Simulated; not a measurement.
## CsHgF3 (Pm-3m): H_F, q = 0

How does the lattice of CsHgF3 (Pm-3m) respond to H_F at charge 0, and which states lie at the filling edge? The model is a cell of 40 host atoms with 1 F taken out and 1 H put in.

Method: plane-wave PAW DFT, PBEsol; relaxation and single points of a defect supercell.

**1. Starting point**

The cell holds 40 atoms: 8 Cs, 8 Hg, 23 F and 1 H. Its edges and angles: a = 9.143 Å, b = 9.143 Å, c = 9.143 Å, α = 90.0°, β = 90.0°, γ = 90.0°. It derives from CsHgF3 (space group Pm-3m). Nearest the centre at fractional (0.250, 0.500, 0.250): H15 at 0.00 Å, Hg2 at 2.29 Å, Hg12 at 2.29 Å, F13 at 3.23 Å, F9 at 3.23 Å, F3 at 3.23 Å, F4 at 3.23 Å, F14 at 3.23 Å.

Structure file:

```xyz
40
Lattice="9.1429 0.0000 0.0000 0.0000 9.1429 0.0000 0.0000 0.0000 9.1429" Properties=species:S:1:pos:R:3 pbc="T T T"
Cs    0.0000    0.0000    0.0000
Hg    2.2857    2.2857    2.2857
F     0.0000    2.2857    2.2857
F     2.2857    2.2857    0.0000
F     2.2857    0.0000    2.2857
Cs    0.0000    0.0000    4.5715
Hg    2.2857    2.2857    6.8572
F     0.0000    2.2857    6.8572
F     2.2857    2.2857    4.5715
F     2.2857    0.0000    6.8572
Cs    0.0000    4.5715    0.0000
Hg    2.2857    6.8572    2.2857
F     0.0000    6.8572    2.2857
F     2.2857    6.8572    0.0000
H     2.2857    4.5715    2.2857
Cs    0.0000    4.5715    4.5715
Hg    2.2857    6.8572    6.8572
F     0.0000    6.8572    6.8572
F     2.2857    6.8572    4.5715
F     2.2857    4.5715    6.8572
Cs    4.5715    0.0000    0.0000
Hg    6.8572    2.2857    2.2857
F     4.5715    2.2857    2.2857
F     6.8572    2.2857    0.0000
F     6.8572    0.0000    2.2857
Cs    4.5715    0.0000    4.5715
Hg    6.8572    2.2857    6.8572
F     4.5715    2.2857    6.8572
F     6.8572    2.2857    4.5715
F     6.8572    0.0000    6.8572
Cs    4.5715    4.5715    0.0000
Hg    6.8572    6.8572    2.2857
F     4.5715    6.8572    2.2857
F     6.8572    6.8572    0.0000
F     6.8572    4.5715    2.2857
Cs    4.5715    4.5715    4.5715
Hg    6.8572    6.8572    6.8572
F     4.5715    6.8572    6.8572
F     6.8572    6.8572    4.5715
F     6.8572    4.5715    6.8572
```

Known beforehand: the electronic dielectric constant, 3.33, and the static one, 15.26, computed on the host (DFPT, PBEsol).

The cell's shortest repeat is 9.1 Å.

**2. Relaxation, PBEsol**

Each atom starts 0.05 Å or so off its site in a random direction: a symmetric start keeps its symmetry, and would miss off-centre moves and Jahn–Teller distortions. Forces are taken at the zone centre alone.

File q0.relax/input.yaml:

```yaml
crystal:
  lattice:
    - [4.57145785, 0.0, 0.0]
    - [0.0, 4.57145785, 0.0]
    - [0.0, 0.0, 4.57145785]
  atoms:
    - { symbol: Cs, position: [0.0, 0.0, 0.0] }
    - { symbol: Hg, position: [0.5, 0.5, 0.5] }
    - { symbol: F, position: [0.0, 0.5, 0.5] }
    - { symbol: F, position: [0.5, 0.5, 0.0] }
    - { symbol: F, position: [0.5, 0.0, 0.5] }
  supercell: [2, 2, 2]
  defects: [{ substitution: { at: 14, symbol: H } }]
basis:
  ecutwfc: 420
  xc_grid: 2
hamiltonian:
  xc: pbesol
kpoints:
  mp_grid: { grid: [1, 1, 1] }
scf:
  occupations: { method: fixed }
  max_iter: 60
output:
  forces: true
  charged_corrections: { epsilon: 3.33, static_epsilon: 15.26 }
relax:
  f_tol: 0.02
  max_steps: 80
  random_displacement: { amplitude: 0.05, seed: 6804 }
checkpoint:
  write: "../q0.relax.run"
  compress: false
  write_wavefunctions: true
  write_every: 100000
```

On the command line:

```sh
> dft run input.yaml --threads 4 --pin off --max-ram 6594MiB --backend cpu --events-out ev --progress --plain --runs-dir out
```

Numbers of over 12 decimals in the logs are rounded to 6 here.

The log of the run:

```text
[... repeated set-up lines and file paths are left out, and long positions are rounded to six places ...]
Engine: dft, aarch64-unknown-linux-gnu
Pseudopotentials: kind: paw
Pseudopotential: Cs, paw, valence charge 9, recommended cutoff 420 eV (normal), Cs.paw
Pseudopotential: Hg, paw, valence charge 20, recommended cutoff 420 eV (normal), Hg.paw
Pseudopotential: F, paw, valence charge 7, recommended cutoff 420 eV (normal), F.paw
Pseudopotential: H, paw, valence charge 1, recommended cutoff 420 eV (normal), H.paw
Functional definition: PBEsol
  exchange = pbesol_x
  correlation = pbesol_c
Crystal: 40 atoms, lattice volume = 764.283 Å³
Basis set: ecut = 420 eV, 14939 PW (Γ), exchange–correlation on 128×128×128 points (8 copies of the dense FFT grid, shifted against one another)
Bands: 237, of which v1, the nominal top of the filled ones, is band 197 counted from 1 (196 counted from 0)
Symmetry: 1 space group operations
k-points: 1
Non-local potential: Cs, projectors of the file, l = 0: 3, l = 1: 2, l = 2: 2, l = 3: 2
Non-local potential: Hg, projectors of the file, l = 0: 3, l = 1: 2, l = 2: 2, l = 3: 1
Non-local potential: F, projectors of the file, l = 0: 2, l = 1: 2, l = 2: 1
Non-local potential: H, projectors of the file, l = 0: 2, l = 1: 1
PAW form: soft (Blöchl's): semilocal exchange-correlation on the pseudo side does not see the compensation charge
PAW frozen core: Cs, regenerated for the run's functional, and the local potential with it (the file was generated under x = pbe(κ = 0.804, μ = 0.219515), c = pbe(β = 0.066725))
PAW frozen core: Hg, regenerated for the run's functional, and the local potential with it (the file was generated under x = pbe(κ = 0.804, μ = 0.219515), c = pbe(β = 0.066725))
PAW frozen core: F, regenerated for the run's functional, and the local potential with it (the file was generated under x = pbe(κ = 0.804, μ = 0.219515), c = pbe(β = 0.066725))
PAW one-centre angular grid: Cs, 194 points (default); XC on 64 Gauss nodes
PAW one-centre angular grid: Hg, 590 points (default); XC on 64 Gauss nodes
PAW one-centre angular grid: F, 110 points (default); XC on 64 Gauss nodes
PAW one-centre angular grid: H, 110 points (default); XC on 64 Gauss nodes
Initial density: superposition of atomic densities (neutral atoms: chi_scale 0, normalization atom), corrected by the library's trained network
Initial wavefunctions: pseudopotential atomic-orbital guess
Functional: x = pbesol(κ = 0.804, μ = 0.123457), c = pbesol(β = 0.046)
SCF iter   1: F=—  HF=-172469.378914 eV  |F-HF|=—  |Δ(HF+E_count)|=         —  Δρ=1.63e-2  dr2=2.11e0  ethr=1.77e-3  ⟨swp⟩=5.0  Hψ=705  notcnv=0  defer=37
preconditioner: auto → Resta (q_TF=auto, 2.443 Å⁻¹)  ε∞=4.1  [insulator: Δε(μ)=1.147 eV  Ē_g=13.789 eV  n_scr=178 (ndim 8)  ℏωp=24.4 eV  f_vac=0.064  ε∞_Penn≈4.1]
SCF iter   2: F=—  HF=-172468.919574 eV  |F-HF|=—  |Δ(HF+E_count)|=   4.59e-1  Δρ=3.96e-3  dr2=6.37e-2  ethr=5.36e-4  ⟨swp⟩=2.0  Hψ=338  notcnv=0  defer=38
SCF iter   3: F=—  HF=-172468.908518 eV  |F-HF|=—  |Δ(HF+E_count)|=   1.11e-2  Δρ=1.24e-3  dr2=9.67e-3  ethr=1.62e-5  ⟨swp⟩=2.0  Hψ=370  notcnv=0  defer=38
SCF iter   4: F=—  HF=-172468.909441 eV  |F-HF|=—  |Δ(HF+E_count)|=   9.23e-4  Δρ=6.59e-4  dr2=2.68e-3  ethr=2.45e-6  ⟨swp⟩=2.0  Hψ=276  notcnv=0  defer=38
SCF iter   5: F=—  HF=-172468.909699 eV  |F-HF|=—  |Δ(HF+E_count)|=   2.58e-4  Δρ=2.75e-4  dr2=5.32e-4  ethr=6.80e-7  ⟨swp⟩=2.0  Hψ=364  notcnv=0  defer=38
SCF iter   6: F=—  HF=-172468.909718 eV  |F-HF|=—  |Δ(HF+E_count)|=   1.90e-5  Δρ=7.41e-5  dr2=3.97e-5  ethr=1.35e-7  ⟨swp⟩=2.0  Hψ=362  notcnv=0  defer=38
SCF iter   7: F=-172468.909754 eV  HF=-172468.909751 eV  |F-HF|=2.89e-6  |Δ(HF+E_count)|=   3.30e-5  Δρ=2.73e-5  dr2=4.72e-6  ethr=2.54e-9  ⟨swp⟩=4.0  Hψ=735  notcnv=0
SCF 1 converged in 7 iterations: F = -172468.909754 eV  dr2 = 4.72e-6
  greatest PAW one-centre occupation: 1.000 electrons in one spin orbital (limit 2), on the Hg atom at site 11 (counted from 0), in its partial waves of l = 0
relax step   1: F+E_penalty+E_count = -172468.90975415 eV  Δ(F+E_penalty+E_count) = +0.000e0 eV  max|allowed force component| = 1.330e0 eV/Å  Δτ_max = 0.0000 Å  (7 SCF iters, dr2 threshold 1.00e-5 eV, accepted)
[... the SCF cycles and remarks between the steps are left out from here to the last step ...]
relax step   2: F+E_penalty+E_count = -172469.36741342 eV  Δ(F+E_penalty+E_count) = -4.577e-1 eV  max|allowed force component| = 7.934e-1 eV/Å  Δτ_max = 0.1951 Å  (8 SCF iters, dr2 threshold 1.00e-4 eV, accepted)
relax step   3: F+E_penalty+E_count = -172469.41922979 eV  Δ(F+E_penalty+E_count) = -5.182e-2 eV  max|allowed force component| = 7.976e-1 eV/Å  Δτ_max = 0.0337 Å  (5 SCF iters, dr2 threshold 3.93e-5 eV, accepted)
relax step   4: F+E_penalty+E_count = -172469.63298569 eV  Δ(F+E_penalty+E_count) = -2.138e-1 eV  max|allowed force component| = 6.060e-1 eV/Å  Δτ_max = 0.1945 Å  (7 SCF iters, dr2 threshold 1.00e-4 eV, accepted)
relax step   5: F+E_penalty+E_count = -172469.86958455 eV  Δ(F+E_penalty+E_count) = -2.366e-1 eV  max|allowed force component| = 7.856e-1 eV/Å  Δτ_max = 0.2000 Å  (6 SCF iters, dr2 threshold 1.00e-4 eV, accepted)
relax step   6: F+E_penalty+E_count = -172469.97162599 eV  Δ(F+E_penalty+E_count) = -1.020e-1 eV  max|allowed force component| = 9.296e-1 eV/Å  Δτ_max = 0.1153 Å  (5 SCF iters, dr2 threshold 1.00e-4 eV, accepted)
relax step   7: F+E_penalty+E_count = -172469.99661738 eV  Δ(F+E_penalty+E_count) = -2.499e-2 eV  max|allowed force component| = 7.049e-1 eV/Å  Δτ_max = 0.0346 Å  (5 SCF iters, dr2 threshold 1.00e-4 eV, accepted)
relax step   8: F+E_penalty+E_count = -172470.03552085 eV  Δ(F+E_penalty+E_count) = -3.890e-2 eV  max|allowed force component| = 3.710e-1 eV/Å  Δτ_max = 0.1956 Å  (6 SCF iters, dr2 threshold 1.00e-4 eV, accepted)
relax step   9: F+E_penalty+E_count = -172470.04423127 eV  Δ(F+E_penalty+E_count) = -8.710e-3 eV  max|allowed force component| = 3.696e-2 eV/Å  Δτ_max = 0.0391 Å  (5 SCF iters, dr2 threshold 3.81e-5 eV, accepted)
relax step  10: F+E_penalty+E_count = -172470.04423403 eV  Δ(F+E_penalty+E_count) = -2.755e-6 eV  max|allowed force component| = 3.737e-2 eV/Å  Δτ_max = 0.0000 Å  (5 SCF iters, accepted)
SCF iter   1: F=—  HF=-172470.045067 eV  |F-HF|=—  |Δ(HF+E_count)|=         —  Δρ=7.62e-4  dr2=3.35e-3  ethr=8.37e-6  ⟨swp⟩=5.0  Hψ=516  notcnv=0  defer=38
SCF iter   2: F=—  HF=-172470.043846 eV  |F-HF|=—  |Δ(HF+E_count)|=   1.22e-3  Δρ=3.49e-4  dr2=6.35e-4  ethr=8.51e-7  ⟨swp⟩=2.0  Hψ=444  notcnv=0  defer=37
SCF iter   3: F=—  HF=-172470.043639 eV  |F-HF|=—  |Δ(HF+E_count)|=   2.07e-4  Δρ=1.04e-4  dr2=6.99e-5  ethr=1.61e-7  ⟨swp⟩=2.0  Hψ=387  notcnv=0  defer=35
SCF iter   4: F=—  HF=-172470.044743 eV  |F-HF|=—  |Δ(HF+E_count)|=   1.10e-3  Δρ=3.97e-5  dr2=1.20e-5  ethr=1.77e-8  ⟨swp⟩=2.0  Hψ=369  notcnv=0  defer=33
SCF iter   5: F=—  HF=-172470.044742 eV  |F-HF|=—  |Δ(HF+E_count)|=   1.79e-6  Δρ=1.22e-5  dr2=1.77e-6  ethr=3.05e-9  ⟨swp⟩=2.0  Hψ=354  notcnv=0  defer=33
SCF iter   6: F=—  HF=-172470.044742 eV  |F-HF|=—  |Δ(HF+E_count)|=   9.30e-8  Δρ=9.52e-6  dr2=5.47e-7  ethr=4.49e-10  ⟨swp⟩=2.0  Hψ=393  notcnv=0  defer=33
SCF iter   7: F=-172470.044742 eV  HF=-172470.044742 eV  |F-HF|=1.47e-8  |Δ(HF+E_count)|=   8.96e-9  Δρ=2.58e-6  dr2=3.99e-8  ethr=2.54e-11  ⟨swp⟩=2.0  Hψ=795  notcnv=0
SCF 11 converged in 7 iterations: F = -172470.044742 eV  dr2 = 3.99e-8
relax step  11: F+E_penalty+E_count = -172470.04474160 eV  Δ(F+E_penalty+E_count) = -5.076e-4 eV  max|allowed force component| = 1.482e-2 eV/Å  Δτ_max = 0.0118 Å  (7 SCF iters, accepted)
NSCF: frozen V_eff on 1 k-points
the band table was solved once a step of the walk had ended and its energy, with any forces and stress, was formed, with the checks that follow a solve (993 applications of the Hamiltonian). They found nothing against the state; [...]
SCF converged after 7 iterations
Free energy (F): -172470.044742 eV
Harris-Foulkes:  -172470.044742 eV  (|F-HF|=1.47e-8)
Internal energy: -172470.044742 eV  (E = F + TS)
E sigma→0 (E₀):  -172470.044742 eV
Fermi energy:    5.660199 eV
--- Per-component energies (eV) ---
  E_band       = -4862.506186
  E_kinetic    = 10698.683386
  E_local      = -45907.018310  (includes V_loc(G=0)·N_el)
  E_nonlocal   = 2586.251546
  E_hartree    = 19206.656935
  E_xc         = -4939.547560
  E_vxc        = -5432.119521  (∫ρ·V_xc dr)
  E_paw        = -122722.993765  (= ΣΔE_a)
  E_vpaw       = -5221.676458  (= ΣTr[D̂ρ^β])
  E_aug_tail   = 0.052058  (compensation charges beyond the density's cutoff)
  E_ewald      = -31396.887702
  E_core_change = 4.758671  (= ΣΔE_core)
  E_smearing   = -0.000000  (= −TS)
  E_closure    = -0.000000  (closes the sum)
  Σ components = -172470.044742   (vs F -172470.044742, Δ=0.00e0)
--- Forces (eV/Å), atoms counted from 1 ---
  atom   1  Cs     0.00075032    -0.00098495     0.00115385
  atom   2  Hg     0.00137284    -0.01164961    -0.00024411
  atom   3  F      0.00535477     0.00054893     0.00041722
  atom   4  F      0.00092505     0.00002919     0.00511488
  atom   5  F     -0.00046841     0.00764281     0.00043469
  atom   6  Cs     0.00082139    -0.00181464    -0.00109369
  atom   7  Hg    -0.00208852     0.00310776    -0.00161045
  atom   8  F      0.00130001     0.00210139     0.00043929
  atom   9  F     -0.00009450    -0.00046761    -0.00736886
  atom  10  F      0.00026204     0.00241074     0.00052766
  atom  11  Cs     0.00138830    -0.00275019    -0.00123345
  atom  12  Hg     0.00336329    -0.01481752     0.00245335
  atom  13  F     -0.00258292     0.00600365    -0.00055037
  atom  14  F     -0.00069440     0.00633093    -0.00320509
  atom  15  H      0.00012822     0.00277956     0.00089781
  atom  16  Cs     0.00246455    -0.00121681     0.00135588
  atom  17  Hg     0.00027010    -0.00555444    -0.00182618
  atom  18  F     -0.00040185    -0.00016020     0.00047882
  atom  19  F     -0.00004510     0.00546888     0.00262945
  atom  20  F      0.00014510    -0.00175349     0.00079647
  atom  21  Cs    -0.00055088    -0.00289857     0.00296194
  atom  22  Hg    -0.00113053    -0.00461122    -0.00084208
  atom  23  F     -0.00650213     0.00137475     0.00043965
  atom  24  F     -0.00047499     0.00239687     0.00252158
  atom  25  F      0.00079791     0.00153853    -0.00023441
  atom  26  Cs    -0.00054765    -0.00250470    -0.00246447
  atom  27  Hg     0.00232569    -0.01061504     0.00089037
  atom  28  F     -0.00288799     0.00194594     0.00012786
  atom  29  F      0.00063919     0.00217419    -0.00286596
  atom  30  F      0.00009134     0.00616781     0.00029551
  atom  31  Cs    -0.00102584    -0.00063629    -0.00024393
  atom  32  Hg    -0.00251335     0.00263015     0.00062725
  atom  33  F     -0.00002352     0.00517556    -0.00024112
  atom  34  F      0.00097846    -0.00098476     0.00092880
  atom  35  F      0.00083071     0.00013413     0.00045561
  atom  36  Cs    -0.00217562    -0.00027087     0.00031026
  atom  37  Hg    -0.00070122     0.00743325    -0.00090409
  atom  38  F      0.00009534    -0.00018094     0.00011755
  atom  39  F      0.00044920    -0.00132813    -0.00122715
  atom  40  F      0.00015454    -0.00217520    -0.00021356
  max |Σ_I F_I| component: 1.98e-5 eV/Å
--- Band table (eV) ---
  k-point 0: bands = ["-107.7375", "-107.4734", "-106.8813", "-106.8808", [... 229 left out ...] "14.5031", "14.6204", "14.6208", "14.6878"]
--- Relaxed structure (11 steps of the walk, 11 accepted, 0 SCFs on fresh bases) ---
  F+E_penalty+E_count = -172470.04474160 eV   max|allowed force component| = 1.482e-2 eV/Å
  atoms:
    - { symbol: Cs, position: [0.000794, 0.000312, 0.001671] }
    - { symbol: Hg, position: [0.248805, 0.282203, 0.249729] }
    - { symbol: F, position: [-0.015121, 0.262073, 0.249837] }
    - { symbol: F, position: [0.248547, 0.262131, -0.014224] }
    - { symbol: F, position: [0.248782, 0.055842, 0.249707] }
    - { symbol: Cs, position: [0.000805, 0.000333, 0.497699] }
    - { symbol: Hg, position: [0.248831, 0.251286, 0.749753] }
    - { symbol: F, position: [-0.004519, 0.248472, 0.749429] }
    - { symbol: F, position: [0.249032, 0.262157, 0.513724] }
    - { symbol: F, position: [0.248792, -0.007542, 0.749703] }
    - { symbol: Cs, position: [-0.014273, 0.499688, -0.013276] }
    - { symbol: Hg, position: [0.248824, 0.700441, 0.249672] }
    - { symbol: F, position: [0.007607, 0.732861, 0.249636] }
    - { symbol: F, position: [0.248932, 0.732999, 0.008577] }
    - { symbol: H, position: [0.248827, 0.462999, 0.249661] }
    - { symbol: Cs, position: [-0.014332, 0.499602, 0.512614] }
    - { symbol: Hg, position: [0.248814, 0.749943, 0.749692] }
    - { symbol: F, position: [-0.000636, 0.751442, 0.749721] }
    - { symbol: F, position: [0.248732, 0.733186, 0.490765] }
    - { symbol: F, position: [0.248792, 0.508463, 0.749606] }
    - { symbol: Cs, position: [0.496841, 0.000429, 0.001563] }
    - { symbol: Hg, position: [0.748833, 0.251234, 0.249669] }
    - { symbol: F, position: [0.512775, 0.261887, 0.249443] }
    - { symbol: F, position: [0.749103, 0.248345, -0.003700] }
    - { symbol: F, position: [0.748832, -0.007590, 0.249770] }
    - { symbol: Cs, position: [0.496795, 0.000367, 0.497752] }
    - { symbol: Hg, position: [0.748819, 0.247107, 0.749660] }
    - { symbol: F, position: [0.502177, 0.248489, 0.749934] }
    - { symbol: F, position: [0.748544, 0.248592, 0.503029] }
    - { symbol: F, position: [0.748796, -0.003348, 0.749513] }
    - { symbol: Cs, position: [0.511876, 0.499571, -0.013287] }
    - { symbol: Hg, position: [0.748836, 0.749810, 0.249679] }
    - { symbol: F, position: [0.490055, 0.732982, 0.249777] }
    - { symbol: F, position: [0.748673, 0.751593, 0.000202] }
    - { symbol: F, position: [0.748707, 0.508288, 0.249515] }
    - { symbol: Cs, position: [0.511904, 0.499556, 0.512671] }
    - { symbol: Hg, position: [0.748813, 0.752672, 0.749688] }
    - { symbol: F, position: [0.498259, 0.751421, 0.749624] }
    - { symbol: F, position: [0.748852, 0.751415, 0.499160] }
    - { symbol: F, position: [0.748803, 0.503871, 0.749759] }
```

Elapsed: 33 s, on 4 threads of Arm Neoverse V2, shared host; peak memory 0.92 GiB.

Step by step:

```csv
step,energy less that of the first step (eV),largest force component (eV/Å)
1,0.0000,1.3299
2,-0.4577,0.7934
3,-0.5095,0.7976
4,-0.7232,0.6060
5,-0.9598,0.7856
6,-1.0619,0.9296
7,-1.0869,0.7049
8,-1.1258,0.3710
9,-1.1345,0.0370
10,-1.1345,0.0374
11,-1.1350,0.0148
```

The atoms that moved most (Å, from the sites as typed, ahead of the random displacement, the mean shift of all atoms taken out):

```
atom      dx      dy     dz  length
  F5   0.000   0.514  0.000   0.514
Hg12   0.000  -0.450  0.000   0.450
 H15   0.000  -0.335  0.000   0.335
 Hg2   0.000   0.298  0.000   0.298
 F13   0.080  -0.153  0.000   0.173
 F14   0.001  -0.152  0.081   0.173
 F33  -0.080  -0.152  0.001   0.172
  F9   0.002   0.114  0.128   0.172
```

The relaxed structure:

```xyz
40
Lattice="9.1429 0.0000 0.0000 0.0000 9.1429 0.0000 0.0000 0.0000 9.1429" Properties=species:S:1:pos:R:3 pbc="T T T"
Cs    0.0073    0.0028    0.0153
Hg    2.2748    2.5802    2.2832
F    -0.1382    2.3961    2.2842
F     2.2724    2.3966   -0.1300
F     2.2746    0.5106    2.2831
Cs    0.0074    0.0030    4.5504
Hg    2.2750    2.2975    6.8549
F    -0.0413    2.2718    6.8520
F     2.2769    2.3969    4.6969
F     2.2747   -0.0690    6.8545
Cs   -0.1305    4.5686   -0.1214
Hg    2.2750    6.4041    2.2827
F     0.0695    6.7005    2.2824
F     2.2760    6.7017    0.0784
H     2.2750    4.2332    2.2826
Cs   -0.1310    4.5678    4.6868
Hg    2.2749    6.8567    6.8544
F    -0.0058    6.8704    6.8546
F     2.2741    6.7035    4.4870
F     2.2747    4.6488    6.8536
Cs    4.5426    0.0039    0.0143
Hg    6.8465    2.2970    2.2827
F     4.6883    2.3944    2.2806
F     6.8490    2.2706   -0.0338
F     6.8465   -0.0694    2.2836
Cs    4.5422    0.0034    4.5509
Hg    6.8464    2.2593    6.8541
F     4.5914    2.2719    6.8566
F     6.8439    2.2729    4.5991
F     6.8462   -0.0306    6.8527
Cs    4.6800    4.5675   -0.1215
Hg    6.8465    6.8554    2.2828
F     4.4805    6.7016    2.2837
F     6.8451    6.8718    0.0018
F     6.8454    4.6472    2.2813
Cs    4.6803    4.5674    4.6873
Hg    6.8463    6.8816    6.8543
F     4.5555    6.8702    6.8538
F     6.8467    6.8701    4.5638
F     6.8462    4.6069    6.8550
```

The largest force component ends at 0.0148 eV/Å, within the tolerance of 0.02 eV/Å. The energy fell by 1.13 eV, counted from the randomly displaced start.

Neighbours of H15 at the end:

```
atom  distance (Å)
 Hg2         1.653
Hg12         2.171
  F4         3.032
  F3         3.033
  F9         3.033
 F23         3.034
 F13         3.309
 F14         3.309
 F33         3.310
 F19         3.311
```

[end of part 1 of 2]

[Logs are printed without paths, hosts, clocks, repeated set-up lines and the standing remarks that a program may print on its own settings, such as how far it seeks lower states.]

[Hosts, paths, dates, database ids (printed as entryN), source tags and the programs' standing remarks are cut or masked in the printed files.]

[A defect's name tells the site on which it was built; relaxed atoms can leave that site.]

[For some hosts the program warned that the k-mesh of the response run may be too coarse for force constants and the static dielectric constant; such warnings are not shown here.]
